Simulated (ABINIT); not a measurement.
# KF (Pm-3m): G0W0 with ABINIT, start to end

How does a plane-wave GW calculation on KF (Pm-3m) run from the first input to the gap?

Main program and level: ABINIT 10.8.3; LDA and many-body steps on it, plane waves.

Report form: the programs' logs are mostly left out.

## 1. Starting point

It takes space group Pm-3m (No. 221, cubic). The conventional cell has a = 3.259 Å, b = 3.259 Å, c = 3.259 Å, α = 90.00°, β = 90.00°, γ = 90.00°. Nearest to K lie 8 F at 2.82 Å. F has 8 K at 2.82 Å nearest. Farther neighbours and most contacts between anions are not listed.

The cell and positions are those that the Materials Project relaxed with its own functionals (PBE, PBE+U or r2SCAN), kept fixed. This is not the form that KF usually takes at ambient conditions.

## 2. Ground state

This step: ABINIT 10.8.3; DFT, LDA, plane waves, norm-conserving pseudopotentials.

The ground-state density comes first.

run.abi reads:

```
acell 3*1.0 Angstrom
rprim 
  3.258955000000 0.000000000000 0.000000000000
  0.000000000000 3.258955000000 0.000000000000
  0.000000000000 0.000000000000 3.258955000000
ntypat 2
znucl 19 9
natom 2
typat 1 2
xred 
  0.000000000000 0.000000000000 0.000000000000
  0.500000000000 0.500000000000 0.500000000000
pp_dirpath "pseudos"
pseudos "K.upf, F.upf"
ecut 36
ngkpt 6 6 6
nshiftk 1
shiftk 0 0 0
kptopt 1
chksymbreak 0
nband 13
occopt 1
tolvrs 1e-10
nstep 60
prtwf 0
optforces 0
optstress 0
indata_prefix "in"
outdata_prefix "out"
tmpdata_prefix "tmp"
```

Started as:

```console
$ OMP_NUM_THREADS=1 mpirun -n 4 abinit run.abi > log
```

It took 5 s on 4 MPI ranks of Arm Neoverse V2, shared host; peak memory 0.29 GiB; 20 s of CPU time.

Numbers from this step:

- total energy: -1485.9620 eV
- gap: 5.937 eV
- k of the valence top: 0.5, 0.5, 0
- k of the conduction bottom: 0, 0, 0
- least direct gap: 5.988 eV

The gap is indirect, with the least direct gap 0.05 eV higher.

## 3. Bands along the symmetry lines

The cheap functional maps the bands first; the places of the edges decide which points the dearer methods must see.

run.abi reads:

```
acell 3*1.0 Angstrom
rprim 
  3.258955000000 0.000000000000 0.000000000000
  0.000000000000 3.258955000000 0.000000000000
  0.000000000000 0.000000000000 3.258955000000
ntypat 2
znucl 19 9
natom 2
typat 1 2
xred 
  0.000000000000 0.000000000000 0.000000000000
  0.500000000000 0.500000000000 0.500000000000
pp_dirpath "pseudos"
pseudos "K.upf, F.upf"
ecut 36
iscf -2
irdden 1
kptopt 0
nkpt 50
kpt 
  0.00000000 0.00000000 0.00000000
  0.00000000 0.06250000 0.00000000
  0.00000000 0.12500000 0.00000000
  0.00000000 0.18750000 0.00000000
  0.00000000 0.25000000 0.00000000
  0.00000000 0.31250000 0.00000000
  0.00000000 0.37500000 0.00000000
  0.00000000 0.43750000 0.00000000
  0.00000000 0.50000000 0.00000000
  0.06250000 0.50000000 0.00000000
  0.12500000 0.50000000 0.00000000
  0.18750000 0.50000000 0.00000000
  0.25000000 0.50000000 0.00000000
  0.31250000 0.50000000 0.00000000
  0.37500000 0.50000000 0.00000000
  0.43750000 0.50000000 0.00000000
  0.50000000 0.50000000 0.00000000
  0.43750000 0.43750000 0.00000000
  0.37500000 0.37500000 0.00000000
  0.31250000 0.31250000 0.00000000
  0.25000000 0.25000000 0.00000000
  0.18750000 0.18750000 0.00000000
  0.12500000 0.12500000 0.00000000
  0.06250000 0.06250000 0.00000000
  0.00000000 0.00000000 0.00000000
  0.06250000 0.06250000 0.06250000
  0.12500000 0.12500000 0.12500000
  0.18750000 0.18750000 0.18750000
  0.25000000 0.25000000 0.25000000
  0.31250000 0.31250000 0.31250000
  0.37500000 0.37500000 0.37500000
  0.43750000 0.43750000 0.43750000
  0.50000000 0.50000000 0.50000000
  0.43750000 0.50000000 0.43750000
  0.37500000 0.50000000 0.37500000
  0.31250000 0.50000000 0.31250000
  0.25000000 0.50000000 0.25000000
  0.18750000 0.50000000 0.18750000
  0.12500000 0.50000000 0.12500000
  0.06250000 0.50000000 0.06250000
  0.00000000 0.50000000 0.00000000
  0.50000000 0.50000000 0.50000000
  0.50000000 0.50000000 0.43750000
  0.50000000 0.50000000 0.37500000
  0.50000000 0.50000000 0.31250000
  0.50000000 0.50000000 0.25000000
  0.50000000 0.50000000 0.18750000
  0.50000000 0.50000000 0.12500000
  0.50000000 0.50000000 0.06250000
  0.50000000 0.50000000 0.00000000
istwfk *1
nband 15
nbdbuf 2
tolwfr 1e-08
nstep 40
prtwf 0
prtvol 0
indata_prefix "in"
outdata_prefix "out"
tmpdata_prefix "tmp"
```

It took 6.4 s on 4 MPI ranks; peak memory 0.28 GiB; 25 s of CPU time.

This step gave:

```
gap                        : 5.937 eV
k of the valence top       : 0.5, 0.5, 0
k of the conduction bottom : 0, 0, 0
least direct gap           : 5.988 eV
```

The gap is 5.937 eV, as in the run before at this level.

The electronic bands at the labelled points (eV, zero at the top of the highest filled band; v1 is the highest filled band, c1 the lowest empty one):

```csv
point,v4,v3,v2,v1,c1,c2,c3,c4
Γ,-9.74,-0.05,-0.05,-0.05,5.94,8.11,8.11,13.70
halfway,-9.68,-0.72,-0.11,-0.11,7.39,8.57,9.35,12.91
X,-9.62,-1.27,-0.17,-0.17,9.11,9.15,10.56,12.30
halfway,-9.58,-0.93,-0.41,-0.08,8.96,9.24,10.84,12.03
M,-9.54,-0.62,-0.62,0.00,8.29,8.76,11.75,11.75
halfway,-9.63,-0.72,-0.38,-0.10,8.16,9.20,10.24,11.93
Γ,-9.74,-0.05,-0.05,-0.05,5.94,8.11,8.11,13.70
halfway,-10.05,-0.53,-0.50,-0.50,9.14,10.44,10.44,11.66
R,-10.35,-1.07,-1.07,-1.07,10.28,10.28,10.28,14.77
halfway,-10.00,-0.87,-0.63,-0.34,9.54,10.76,10.82,10.84
X,-9.62,-1.27,-0.17,-0.17,9.11,9.15,10.56,12.30
jump to R,-10.35,-1.07,-1.07,-1.07,10.28,10.28,10.28,14.77
halfway,-9.96,-0.84,-0.84,-0.58,9.29,10.72,10.84,10.84
M,-9.54,-0.62,-0.62,0.00,8.29,8.76,11.75,11.75
```

## 4. Empty states on the mesh, 4×4×4 mesh, 44 bands

The sums over transitions need many empty states on a uniform mesh; this step solves for them.

run.abi reads:

```
acell 3*1.0 Angstrom
rprim 
  3.258955000000 0.000000000000 0.000000000000
  0.000000000000 3.258955000000 0.000000000000
  0.000000000000 0.000000000000 3.258955000000
ntypat 2
znucl 19 9
natom 2
typat 1 2
xred 
  0.000000000000 0.000000000000 0.000000000000
  0.500000000000 0.500000000000 0.500000000000
pp_dirpath "pseudos"
pseudos "K.upf, F.upf"
ecut 36
ngkpt 4 4 4
nshiftk 1
shiftk 0 0 0
kptopt 1
chksymbreak 0
iscf -2
irdden 1
istwfk *1
nband 44
nbdbuf 4
tolwfr 1e-09
nstep 60
prtvol 0
indata_prefix "in"
outdata_prefix "out"
tmpdata_prefix "tmp"
```

Elapsed: 5.5 s, on 4 MPI ranks; peak memory 0.27 GiB.

This step gave:

```
gap                                                           : 5.937 eV
k of the valence top                                          : 0.5, 0.5, 0
k of the conduction bottom                                    : 0, 0, 0
least direct gap                                              : 5.988 eV
k points computed                                             : 10
lowest point of the top converged band, above the valence top : 48.82 eV
```

On this mesh the gap is 5.937 eV.

## 5. Screening, 4×4×4 mesh, 40 bands, screening to 106.1 eV

The RPA dielectric matrix is built and inverted for each q.

This step: RPA screening on LDA, plane waves, norm-conserving pseudopotentials.

run.abi, as its differences from that of step 4:

```diff
@@ -20,10 +20,11 @@
 chksymbreak 0
-iscf -2
-irdden 1
 istwfk *1
-nband 44
-nbdbuf 4
-tolwfr 1e-09
-nstep 60
-prtvol 0
+occopt 1
+irdwfk 1
+optdriver 3
+nband 40
+ecuteps 3.9
+inclvkb 2
+awtr 1
+symchi 1
 indata_prefix "in"
```

The job ended after 5.5 s (4 MPI ranks; peak memory 0.47 GiB; 22 s of CPU time).

This step gave:

```
ε∞ with local fields, on this mesh, along the program's q direction : 2.099
the same without local fields                                       : 2.297
plasma frequency                                                    : 25.25 eV
plane waves in the screening matrix                                 : 81
```

Local fields lower ε∞ by 9 %. On a Γ-centred mesh this coarse the value itself is usually too large, while a short band sum pulls it down.

## 6. Self-energy, 4×4×4 mesh, 40 bands, screening to 106.1 eV

The self-energy is evaluated for the states that the input lists, and the levels follow from it, in one-shot runs by the linearised quasiparticle equation.

This step: G0W0 on LDA, plane waves, norm-conserving pseudopotentials.

run.abi, as its differences from that of step 5:

```diff
@@ -23,8 +23,17 @@
 irdwfk 1
-optdriver 3
+optdriver 4
 nband 40
+gwcalctyp 0
+ecutsigx 36
+symsigma 1
+nkptgw 2
+kptgw 
+  0.5000000000 0.5000000000 0.0000000000
+  0.0000000000 0.0000000000 0.0000000000
+bdgw 
+  6 10
+  6 11
 ecuteps 3.9
-inclvkb 2
-awtr 1
-symchi 1
+irdscr 1
+ppmodel 1
 indata_prefix "in"
```

Wall time 2.7 s (4 MPI ranks); peak memory 0.13 GiB.

Numbers from this step:

```
G0W0 gap on the points computed              : 9.954 eV
starting gap on the mesh                     : 5.937 eV
k of the valence top                         : 0.5, 0.5, 0
k of the conduction bottom                   : 0, 0, 0
Z at the valence top                         : 0.808
Z at the conduction bottom                   : 0.889
least direct G0W0 gap on the computed points : 10.01 eV
```

The gap on the mesh goes from 5.94 eV to 9.95 eV, a correction of +4.02 eV.

Limits: finite bands, cutoff and mesh; coarse k mesh. v1 is the top filled band, c1 the lowest empty one. Levels before and after the correction, in eV, zero at the valence-band top of each column:

```csv
,conduction bottom,valence top
Kohn-Sham,5.94,0.00
G0W0,9.95,0.00
```

```csv
,level,energy (eV)
Kohn-Sham,(0.5 0.5 0) v3-v2,-0.622
Kohn-Sham,(0.5 0.5 0) v1,0.000
Kohn-Sham,(0.5 0.5 0) c1,8.292
Kohn-Sham,(0.5 0.5 0) c2,8.758
Kohn-Sham,Γ v3-v1,-0.051
Kohn-Sham,Γ c1,5.937
Kohn-Sham,Γ c2-c3,8.114
G0W0,(0.5 0.5 0) v3-v2,-0.753
G0W0,(0.5 0.5 0) v1,0.000
G0W0,(0.5 0.5 0) c1,13.099
G0W0,(0.5 0.5 0) c2,13.581
G0W0,Γ v3-v1,-0.060
G0W0,Γ c1,9.954
G0W0,Γ c2-c3,13.033
```

## 7. Where the time went

Times are wall times on 4 MPI ranks of Arm Neoverse V2, shared host, good to a factor of about two.

```csv
step,time,share,memory (GiB)
ground state,5 s,20 %,0.29
bands along the symmetry lines,6.4 s,25 %,0.28
empty states on the mesh,5.5 s,22 %,0.27
screening,5.5 s,22 %,0.47
self-energy,2.7 s,11 %,0.13
```

## 8. Summary of results

- LDA gap: 5.94 eV, indirect
- G0W0 gap on the mesh: 9.95 eV
- GW settings: 4×4×4 mesh, 40 bands, screening to 106.1 eV, Godby-Needs plasmon pole
- known limits: not at the basis limit; coarse k mesh

**Reading.** G0W0 moves the gap on the mesh from 5.94 eV to 9.95 eV (+4.02 eV), with Z of 0.81 and 0.89 at the edges. Local fields lower the RPA ε∞ on this mesh from 2.30 to 2.10; a Γ-centred mesh this coarse tends to raise both, most where the direct gap is narrow, while a short band sum lowers them. Only 2 of the mesh's irreducible points were corrected, so a valley elsewhere could overtake. Bands and cutoff are finite, so the gap is not at the basis limit. The miss can reach some tenths of an eV and take either sign; the mesh is an error of its own. In the G0W0 run levels were corrected at 2 k points alone, so a gap called «on the mesh» is the least over those, and an edge elsewhere would be missed. The 4×4×4 mesh is coarse for this cell, which bears on the long-range parts of exchange and screening.

[Paths, hosts, dates, memory and timing lines, banners, echoed tables and standing remarks are left out of the program output.]

[Logs are printed without paths, hosts, clocks, repeated set-up lines and the standing remarks that a program may print on its own settings, such as how far it seeks lower states.]

[Runs of the session that timed out or met a known fault of the program may be left out.]

[Hosts, paths, dates, database ids (printed as entryN), source tags and the programs' standing remarks are cut or masked in the printed files.]

[G0W0 gaps are taken among the corrected bands and points alone; a level outside them can change the order at an edge.]

[Where the unnamed code stands beside ABINIT at settings called matched, ABINIT's density can come from a denser mesh and the files from another edition; pairs whose starting gaps differed by over 0.03 eV were left out, so agreement reads better than it is.]
